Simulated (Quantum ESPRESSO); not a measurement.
# Bands by layer and vacuum level of bilayer H-MoS2, part 3 of 10

Aim: the bands that angle-resolved photoemission would see on bilayer H-MoS2, and the vacuum level.

What experiments report for this system:
- Band energy, shift of valence band maximum towards Fermi level from monolayer to bilayer: 0.15 eV (spatially resolved valence-band photoemission (XPEEM); APCVD-grown islands on graphite; 20 K; Difference between two island locations on HOPG, from angle-integrated spectra relative to Fermi level; measurement temperature not shown in the passage). “Inter-Layer Coupling Induced Valence Band Edge Shift in Mono- to Few-Layer MoS2”, 2017, pmc:5233980.
- Band energy, upper valence subband at Gamma (VB maximum), binding energy against Fermi level (approximate): 1.3 eV (ARPES; MBE-grown, nominal 1.4 ML, bilayer growth on graphene/Ir(111); 20 K; Mixed-thickness sample (1.4 ML total coverage); relative to the substrate-dependent Fermi level). “Narrow photoluminescence peak of epitaxial MoS2 on graphene/Ir(111)”, 2018, arxiv:1809.01886.
- Band energy, splitting of the two upper valence bands at Gamma (interlayer coupling of S pz): 720 meV (static ARPES, 80 eV photons; epitaxial bilayer on Ag(111); 70 K; Bilayer supported on metallic Ag(111), not freestanding). “Momentum-resolved linear dichroism in bilayer MoS2”, 2019, arxiv:1910.01848.

Quantum ESPRESSO 7.5; DFT, PBE, plane waves, ultrasoft GBRV pseudopotentials, scalar-relativistic.

So far, gap on the k-mesh (eV): step 2 (the crystal that the slab is cut from: self-consistent run) 0.888.

The database entry behind the starting cell differs from later determinations by our own check (about 0.3 % long), so it need not match the best structure at ambient conditions.

### 4. Projected DOS and spectra

projwfc.x splits the states by atom and shell, which the spectra need, since each shell has its own cross section.

File projwfc.in:

```
&projwfc
  prefix = 'pes'
  outdir = './tmp'
  filpdos = 'pes'
  ngauss = 0
  degauss = 0.00735
  DeltaE = 0.05
  Emin = -18.58
  Emax = 23.42
/
```

Launch:

```console
$ OMP_NUM_THREADS=1 mpirun -n 4 projwfc.x -nk 4 -in projwfc.in > projwfc.out
```

What it wrote:

```text
[banner, memory and clock lines left out]
Program PROJWFC v.7.5 starts

          URL

     ./tmp/pes.save/

     IMPORTANT: XC functional enforced from input :
     Exchange-correlation= PBE
                           (   1   4   3   4   0   0   0)
     Any further DFT definition will be discarded
     Please, verify this is what you really want

     G-vector sticks info

     Gaussian broadening (read from input): ngauss,degauss=   0    0.007350

     Calling projwave ....

  Problem Sizes
  natomwfc =           42
  nbnd     =           38
  nkstot   =           57
  npwx     =         3132
  nkb      =          108

     Atomic states used for projection
     (read from pseudopotential files):

     state #   1: atom   1 (Mo ), wfc  1 (l=0 m= 1)
     state #   2: atom   1 (Mo ), wfc  2 (l=1 m= 1)
     state #   3: atom   1 (Mo ), wfc  2 (l=1 m= 2)
     state #   4: atom   1 (Mo ), wfc  2 (l=1 m= 3)
     state #   5: atom   1 (Mo ), wfc  3 (l=2 m= 1)
     state #   6: atom   1 (Mo ), wfc  3 (l=2 m= 2)
     state #   7: atom   1 (Mo ), wfc  3 (l=2 m= 3)
     state #   8: atom   1 (Mo ), wfc  3 (l=2 m= 4)
     state #   9: atom   1 (Mo ), wfc  3 (l=2 m= 5)
     state #  10: atom   1 (Mo ), wfc  4 (l=0 m= 1)
     state #  11: atom   1 (Mo ), wfc  5 (l=1 m= 1)
     state #  12: atom   1 (Mo ), wfc  5 (l=1 m= 2)
     state #  13: atom   1 (Mo ), wfc  5 (l=1 m= 3)
     state #  14: atom   2 (Mo ), wfc  1 (l=0 m= 1)
     state #  15: atom   2 (Mo ), wfc  2 (l=1 m= 1)
     state #  16: atom   2 (Mo ), wfc  2 (l=1 m= 2)
     state #  17: atom   2 (Mo ), wfc  2 (l=1 m= 3)
     state #  18: atom   2 (Mo ), wfc  3 (l=2 m= 1)
     state #  19: atom   2 (Mo ), wfc  3 (l=2 m= 2)
     state #  20: atom   2 (Mo ), wfc  3 (l=2 m= 3)
     state #  21: atom   2 (Mo ), wfc  3 (l=2 m= 4)
     state #  22: atom   2 (Mo ), wfc  3 (l=2 m= 5)
     state #  23: atom   2 (Mo ), wfc  4 (l=0 m= 1)
     state #  24: atom   2 (Mo ), wfc  5 (l=1 m= 1)
     state #  25: atom   2 (Mo ), wfc  5 (l=1 m= 2)
     state #  26: atom   2 (Mo ), wfc  5 (l=1 m= 3)
     state #  27: atom   3 (S  ), wfc  1 (l=0 m= 1)
     state #  28: atom   3 (S  ), wfc  2 (l=1 m= 1)
     state #  29: atom   3 (S  ), wfc  2 (l=1 m= 2)
     state #  30: atom   3 (S  ), wfc  2 (l=1 m= 3)
     state #  31: atom   4 (S  ), wfc  1 (l=0 m= 1)
     state #  32: atom   4 (S  ), wfc  2 (l=1 m= 1)
     state #  33: atom   4 (S  ), wfc  2 (l=1 m= 2)
     state #  34: atom   4 (S  ), wfc  2 (l=1 m= 3)
     state #  35: atom   5 (S  ), wfc  1 (l=0 m= 1)
     state #  36: atom   5 (S  ), wfc  2 (l=1 m= 1)
     state #  37: atom   5 (S  ), wfc  2 (l=1 m= 2)
     state #  38: atom   5 (S  ), wfc  2 (l=1 m= 3)
     state #  39: atom   6 (S  ), wfc  1 (l=0 m= 1)
     state #  40: atom   6 (S  ), wfc  2 (l=1 m= 1)
     state #  41: atom   6 (S  ), wfc  2 (l=1 m= 2)
     state #  42: atom   6 (S  ), wfc  2 (l=1 m= 3)

 k =   0.0000000000  0.0000000000  0.0000000000
==== e(   1) =   -50.56131 eV ====
     psi = 0.481*[#   1]+0.481*[#  14]+0.007*[#  10]+0.007*[#  23]+0.005*[#  28]
          +0.005*[#  32]+0.005*[#  36]+0.005*[#  40]
    |psi|^2 = 1.000
==== e(   2) =   -50.56128 eV ====
     psi = 0.482*[#   1]+0.482*[#  14]+0.007*[#  10]+0.007*[#  23]+0.004*[#  28]
          +0.004*[#  32]+0.004*[#  36]+0.004*[#  40]
    |psi|^2 = 1.000
==== e(   3) =   -24.70156 eV ====
     psi = 0.488*[#   2]+0.488*[#  15]+0.004*[#  11]+0.004*[#  24]+0.002*[#  27]
          +0.002*[#  28]+0.002*[#  31]+0.002*[#  32]+0.002*[#  35]+0.002*[#  36]
          +0.002*[#  39]+0.002*[#  40]
    |psi|^2 = 1.000
==== e(   4) =   -24.70145 eV ====
     psi = 0.487*[#   2]+0.487*[#  15]+0.005*[#  11]+0.005*[#  24]+0.002*[#  27]
          +0.002*[#  28]+0.002*[#  31]+0.002*[#  32]+0.002*[#  35]+0.002*[#  36]
          +0.002*[#  39]+0.002*[#  40]
    |psi|^2 = 1.000
==== e(   5) =   -24.48181 eV ====
     psi = 0.243*[#   3]+0.243*[#   4]+0.243*[#  16]+0.243*[#  17]+0.006*[#  12]
          +0.006*[#  13]+0.006*[#  25]+0.006*[#  26]
    |psi|^2 = 1.000
==== e(   6) =   -24.48181 eV ====
     psi = 0.243*[#   3]+0.243*[#   4]+0.243*[#  16]+0.243*[#  17]+0.006*[#  12]
          +0.006*[#  13]+0.006*[#  25]+0.006*[#  26]
    |psi|^2 = 1.000
==== e(   7) =   -24.48179 eV ====
     psi = 0.243*[#   3]+0.243*[#   4]+0.243*[#  16]+0.243*[#  17]+0.006*[#  12]
          +0.006*[#  13]+0.006*[#  25]+0.006*[#  26]
    |psi|^2 = 1.000
==== e(   8) =   -24.48179 eV ====
     psi = 0.243*[#   3]+0.243*[#   4]+0.243*[#  16]+0.243*[#  17]+0.006*[#  12]
          +0.006*[#  13]+0.006*[#  25]+0.006*[#  26]
    |psi|^2 = 1.000
==== e(   9) =    -3.97000 eV ====
     psi = 0.206*[#  10]+0.206*[#  23]+0.142*[#  27]+0.142*[#  31]+0.142*[#  35]
          +0.142*[#  39]+0.008*[#   1]+0.008*[#  14]+0.001*[#   5]+0.001*[#  18]

    |psi|^2 = 0.999
==== e(  10) =    -3.70017 eV ====
     psi = 0.193*[#  10]+0.193*[#  23]+0.142*[#  27]+0.142*[#  31]+0.142*[#  35]
          +0.142*[#  39]+0.009*[#   1]+0.009*[#  14]+0.007*[#  28]+0.007*[#  32]
          +0.007*[#  36]+0.007*[#  40]
    |psi|^2 = 0.999
==== e(  11) =    -2.75960 eV ====
     psi = 0.228*[#  11]+0.228*[#  24]+0.131*[#  27]+0.131*[#  31]+0.131*[#  35]
          +0.131*[#  39]+0.009*[#   2]+0.009*[#  15]
    |psi|^2 = 0.999
==== e(  12) =    -2.31726 eV ====
     psi = 0.197*[#  11]+0.197*[#  24]+0.146*[#  27]+0.146*[#  31]+0.146*[#  35]
          +0.146*[#  39]+0.009*[#   2]+0.009*[#  15]
    |psi|^2 = 0.999
==== e(  13) =     4.12384 eV ====
     psi = 0.162*[#  28]+0.162*[#  32]+0.162*[#  36]+0.162*[#  40]+0.119*[#   5]
          +0.119*[#  18]+0.018*[#  10]+0.018*[#  23]+0.012*[#  27]+0.012*[#  31]
          +0.012*[#  35]+0.012*[#  39]+0.010*[#   1]+0.010*[#  14]
    |psi|^2 = 0.990
==== e(  14) =     5.15677 eV ====
     psi = 0.190*[#   5]+0.190*[#  18]+0.112*[#  28]+0.112*[#  32]+0.112*[#  36]
          +0.112*[#  40]+0.024*[#  27]+0.024*[#  31]+0.024*[#  35]+0.024*[#  39]
          +0.020*[#  10]+0.020*[#  23]+0.009*[#   1]+0.009*[#  14]
    |psi|^2 = 0.984
==== e(  15) =     7.49719 eV ====
     psi = 0.237*[#  28]+0.237*[#  32]+0.237*[#  36]+0.237*[#  40]+0.013*[#  11]
          +0.013*[#  24]+0.004*[#  27]+0.004*[#  31]+0.004*[#  35]+0.004*[#  39]
          +0.003*[#   2]+0.003*[#  15]
    |psi|^2 = 0.996
==== e(  16) =     7.71299 eV ====
     psi = 0.165*[#   8]+0.165*[#   9]+0.165*[#  21]+0.165*[#  22]+0.041*[#  29]
          +0.041*[#  30]+0.041*[#  33]+0.041*[#  34]+0.041*[#  37]+0.041*[#  38]
          +0.041*[#  41]+0.041*[#  42]
    |psi|^2 = 0.990
[...]
+0.041*[#  30]+0.041*[#  33]+0.041*[#  34]+0.041*[#  37]+0.041*[#  38]
          +0.041*[#  41]+0.041*[#  42]
[...]
+0.052*[#  30]+0.052*[#  33]+0.052*[#  34]+0.052*[#  37]+0.052*[#  38]
          +0.052*[#  41]+0.052*[#  42]
[...]
+0.052*[#  30]+0.052*[#  33]+0.052*[#  34]+0.052*[#  37]+0.052*[#  38]
          +0.052*[#  41]+0.052*[#  42]
[...]
+0.004*[#  15]+0.002*[#  27]+0.002*[#  31]+0.002*[#  35]+0.002*[#  39]

[...]
+0.068*[#  40]+0.002*[#  10]+0.002*[#  23]
[...]
+0.003*[#  10]+0.003*[#  23]+0.001*[#   1]+0.001*[#  14]
[...]
+0.069*[#  41]+0.069*[#  42]
[...]
+0.069*[#  41]+0.069*[#  42]
[...]
+0.071*[#  41]+0.071*[#  42]
[...]
+0.071*[#  41]+0.071*[#  42]
[...]
+0.004*[#  26]
[...]
+0.004*[#  26]
[...]
+0.004*[#  26]
[...]
+0.004*[#  26]
[...]
+0.078*[#  39]
[...]
k =   0.0000000000  0.0000000000  0.0642851347
[...]
+0.005*[#  32]+0.005*[#  36]+0.005*[#  40]
[...]
+0.005*[#  32]+0.005*[#  36]+0.005*[#  40]
[...]
+0.006*[#  13]+0.006*[#  25]+0.006*[#  26]
[...]
+0.006*[#  13]+0.006*[#  25]+0.006*[#  26]
[...]
+0.006*[#  13]+0.006*[#  25]+0.006*[#  26]
[...]
+0.006*[#  13]+0.006*[#  25]+0.006*[#  26]
[...]
+0.002*[#  28]+0.002*[#  32]+0.002*[#  36]+0.002*[#  40]
[...]
+0.006*[#  28]+0.006*[#  32]+0.006*[#  36]+0.006*[#  40]
[...]
+0.001*[#  24]
[...]
+0.002*[#  24]
[...]
+0.004*[#  35]+0.004*[#  39]+0.003*[#   2]+0.003*[#  15]
[...]
+0.002*[#  11]+0.002*[#  24]+0.001*[#   2]+0.001*[#  15]
[...]
+0.002*[#  10]+0.002*[#  23]+0.001*[#   1]+0.001*[#  14]
[...]
+0.003*[#  22]
[...]
+0.003*[#  22]
[...]
+0.004*[#  26]
[...]
+0.004*[#  26]
[...]
k =   0.0000000000  0.0000000000 -0.1285702694
[...]
+0.005*[#  32]+0.005*[#  36]+0.005*[#  40]
[...]
+0.004*[#  28]+0.004*[#  32]+0.004*[#  36]+0.004*[#  40]
[...]
+0.004*[#  28]+0.004*[#  32]+0.004*[#  36]+0.004*[#  40]
[...]
+0.003*[#  24]
[...]
+0.003*[#  24]
[...]
+0.002*[#  23]
[...]
+0.002*[#  23]
[...]
+0.003*[#  22]
[...]
k =   0.0000000000  0.0962250449  0.0000000000
[...]
+0.009*[#   1]+0.009*[#  14]+0.001*[#   5]+0.001*[#  18]
[...]
+0.003*[#  35]+0.003*[#  39]+0.002*[#   2]+0.002*[#  15]
[...]
+0.002*[#   8]+0.002*[#   9]+0.002*[#  21]+0.002*[#  22]
[...]
+0.004*[#  27]+0.004*[#  31]+0.004*[#  35]+0.004*[#  39]
[...]
+0.005*[#  41]+0.005*[#  42]+0.004*[#  10]+0.004*[#  23]
[...]
+0.002*[#  13]+0.002*[#  23]+0.002*[#  25]+0.002*[#  26]
[...]
k =   0.0000000000  0.0962250449  0.0642851347
[...]
k =   0.0000000000  0.0962250449 -0.1285702694
[...]
k =   0.0000000000  0.1924500897  0.0000000000
[...]
+0.001*[#  39]+0.001*[#  10]+0.001*[#  23]
[...]
+0.002*[#  13]+0.002*[#  25]+0.002*[#  26]
[...]
k =   0.0000000000  0.1924500897  0.0642851347
[...]
+0.005*[#  13]+0.005*[#  25]+0.005*[#  26]
[...]
+0.005*[#  13]+0.005*[#  25]+0.005*[#  26]
[...]
+0.001*[#  24]
[...]
+0.001*[#  15]
[...]
+0.002*[#  13]+0.002*[#  25]+0.002*[#  26]
[...]
[... cut ...]
[...]
+0.001*[#  28]+0.001*[#  32]+0.001*[#  36]+0.001*[#  40]
[...]
+0.002*[#  12]+0.002*[#  13]+0.002*[#  25]+0.002*[#  26]
[...]
+0.002*[#  12]+0.002*[#  13]+0.002*[#  25]+0.002*[#  26]
[...]
+0.002*[#  20]
[...]
+0.002*[#  20]
[...]
k =   0.2500000000  0.5292377467  0.0000000000
[...]
+0.001*[#  26]
[...]
+0.001*[#  26]
[...]
+0.003*[#  16]+0.003*[#  17]
[...]
+0.001*[#  28]+0.001*[#  32]+0.001*[#  36]+0.001*[#  40]
[...]
+0.002*[#  31]+0.002*[#  35]+0.002*[#  39]
[...]
+0.001*[#  31]+0.001*[#  35]+0.001*[#  39]
[...]
+0.002*[#  16]+0.002*[#  17]
[...]
+0.001*[#  16]+0.001*[#  17]
[...]
+0.003*[#  35]+0.003*[#  39]+0.002*[#   2]+0.002*[#  15]
[...]
+0.003*[#  16]+0.003*[#  17]
[...]
+0.002*[#  16]+0.002*[#  17]
[...]
+0.004*[#  15]
[...]
+0.022*[#  35]+0.022*[#  39]
[...]
+0.014*[#  35]+0.014*[#  39]+0.002*[#   2]+0.002*[#  15]
[...]
+0.003*[#  28]+0.003*[#  32]+0.003*[#  36]+0.003*[#  40]
[...]
+0.002*[#  28]+0.002*[#  32]+0.002*[#  36]+0.002*[#  40]
    |psi|^2 = 0.991
==== e(  27) =    12.20929 eV ====
     psi = 0.342*[#   5]+0.342*[#  18]+0.027*[#   8]+0.027*[#   9]+0.027*[#  21]
[...]
|psi|^2 = 0.983
==== e(  28) =    12.31680 eV ====
     psi = 0.341*[#   5]+0.341*[#  18]+0.028*[#   8]+0.028*[#   9]+0.028*[#  21]
[...]
|psi|^2 = 0.984
==== e(  29) =    12.96648 eV ====
     psi = 0.121*[#   6]+0.121*[#   7]+0.121*[#  19]+0.121*[#  20]+0.049*[#  29]
[...]
+0.049*[#  41]+0.049*[#  42]
    |psi|^2 = 0.879
==== e(  30) =    13.48668 eV ====
     psi = 0.165*[#   8]+0.165*[#   9]+0.165*[#  21]+0.165*[#  22]+0.054*[#  28]
[...]
+0.002*[#  38]+0.002*[#  41]+0.002*[#  42]
    |psi|^2 = 0.960
==== e(  31) =    13.69849 eV ====
     psi = 0.165*[#   8]+0.165*[#   9]+0.165*[#  21]+0.165*[#  22]+0.063*[#  28]
[...]
+0.002*[#  42]
    |psi|^2 = 0.976
==== e(  32) =    13.90601 eV ====
     psi = 0.127*[#   6]+0.127*[#   7]+0.127*[#  19]+0.127*[#  20]+0.052*[#  29]
          +0.052*[#  30]+0.052*[#  33]+0.052*[#  34]+0.052*[#  37]+0.052*[#  38]
          +0.052*[#  41]+0.052*[#  42]+0.002*[#  28]+0.002*[#  32]+0.002*[#  36]
          +0.002*[#  40]+0.001*[#  11]+0.001*[#  24]+0.001*[#  27]+0.001*[#  31]
          +0.001*[#  35]+0.001*[#  39]
    |psi|^2 = 0.939
==== e(  33) =    14.81791 eV ====
     psi = 0.139*[#   6]+0.139*[#   7]+0.139*[#  19]+0.139*[#  20]+0.072*[#  28]
          +0.072*[#  32]+0.072*[#  36]+0.072*[#  40]+0.024*[#  27]+0.024*[#  31]
          +0.024*[#  35]+0.024*[#  39]+0.003*[#  29]+0.003*[#  30]+0.003*[#  33]
          +0.003*[#  34]+0.003*[#  37]+0.003*[#  38]+0.003*[#  41]+0.003*[#  42]

    |psi|^2 = 0.964
==== e(  34) =    15.33531 eV ====
     psi = 0.133*[#   6]+0.133*[#   7]+0.133*[#  19]+0.133*[#  20]+0.085*[#  28]
          +0.085*[#  32]+0.085*[#  36]+0.085*[#  40]+0.021*[#  27]+0.021*[#  31]
          +0.021*[#  35]+0.021*[#  39]+0.004*[#  29]+0.004*[#  30]+0.004*[#  33]
          +0.004*
```

The job ended after 1.5 s (4 MPI ranks of AMD EPYC 9R45, shared host).

This step gave:

```yaml
zero_of_energy: valence-band maximum
gap_from_the_dos_mesh: 0.888 eV
share_of_occupied_states_in_no_projected_shell: 0.0073 of the occupied states in the window
```

Recipe: projected DOS times atomic cross section and asymmetry factor (unpolarised light, 60° from the beam), occupied states only, a Lorentzian width of 0.05 eV growing by 0.08 eV per eV of binding energy, and a resolution of 0.2 eV. Curves are cut 10 eV under the photon energy, above any shell that the free atom's threshold puts out of reach, or at the lower edge of the window: 11.2 eV at 21.2 eV, 16.7 eV at 40.8 eV, 16.7 eV at 1486.7 eV, 16.7 eV at 2150 eV and 16.7 eV at 9251.7 eV. Matrix elements of the solid and inelastic losses aren't modelled, nor non-dipole terms, which matter above 3 keV.

Share of each shell in the spectrum's area (%), by photon energy:

```tsv
shell	21.2 eV	40.8 eV	1486.7 eV	2150 eV	9251.7 eV
Mo 5s	0.0	0.1	1.0	1.5	5.4
Mo 5p	0.2	0.2	1.0	1.3	2.1
Mo 4d	70.9	81.6	43.5	39.0	14.8
S 3s	0.0	7.2	33.0	39.8	69.5
S 3p	28.9	10.9	21.4	18.5	8.2
```

Cross sections used, in Mb an electron:

```tsv
shell	21.2 eV	40.8 eV	1486.7 eV	2150 eV	9251.7 eV
Mo 5s	0.022	0.027	2.2e-4	1.1e-4	5.6e-6
Mo 5p	0.086	0.014	7.5e-5	3.5e-5	8.0e-7
Mo 4d	5.0	1.6	8.4e-4	2.7e-4	1.5e-6
S 3s	-	0.21	9.8e-4	4.3e-4	1.0e-5
S 3p	1.1	0.14	2.5e-4	8.0e-5	5.0e-7
```

(Part 3 of 10 ends here.)

[Logs are printed without paths, hosts, clocks, repeated set-up lines and the standing remarks that a program may print on its own settings, such as how far it seeks lower states.]

[Hosts, paths, dates, database ids (printed as entryN), source tags and the programs' standing remarks are cut or masked in the printed files.]

[Maps of the electrostatic potential energy from the unnamed code leave out the sawtooth potential of an applied field or a dipole correction, so their vacuum need not be flat; work functions include it.]
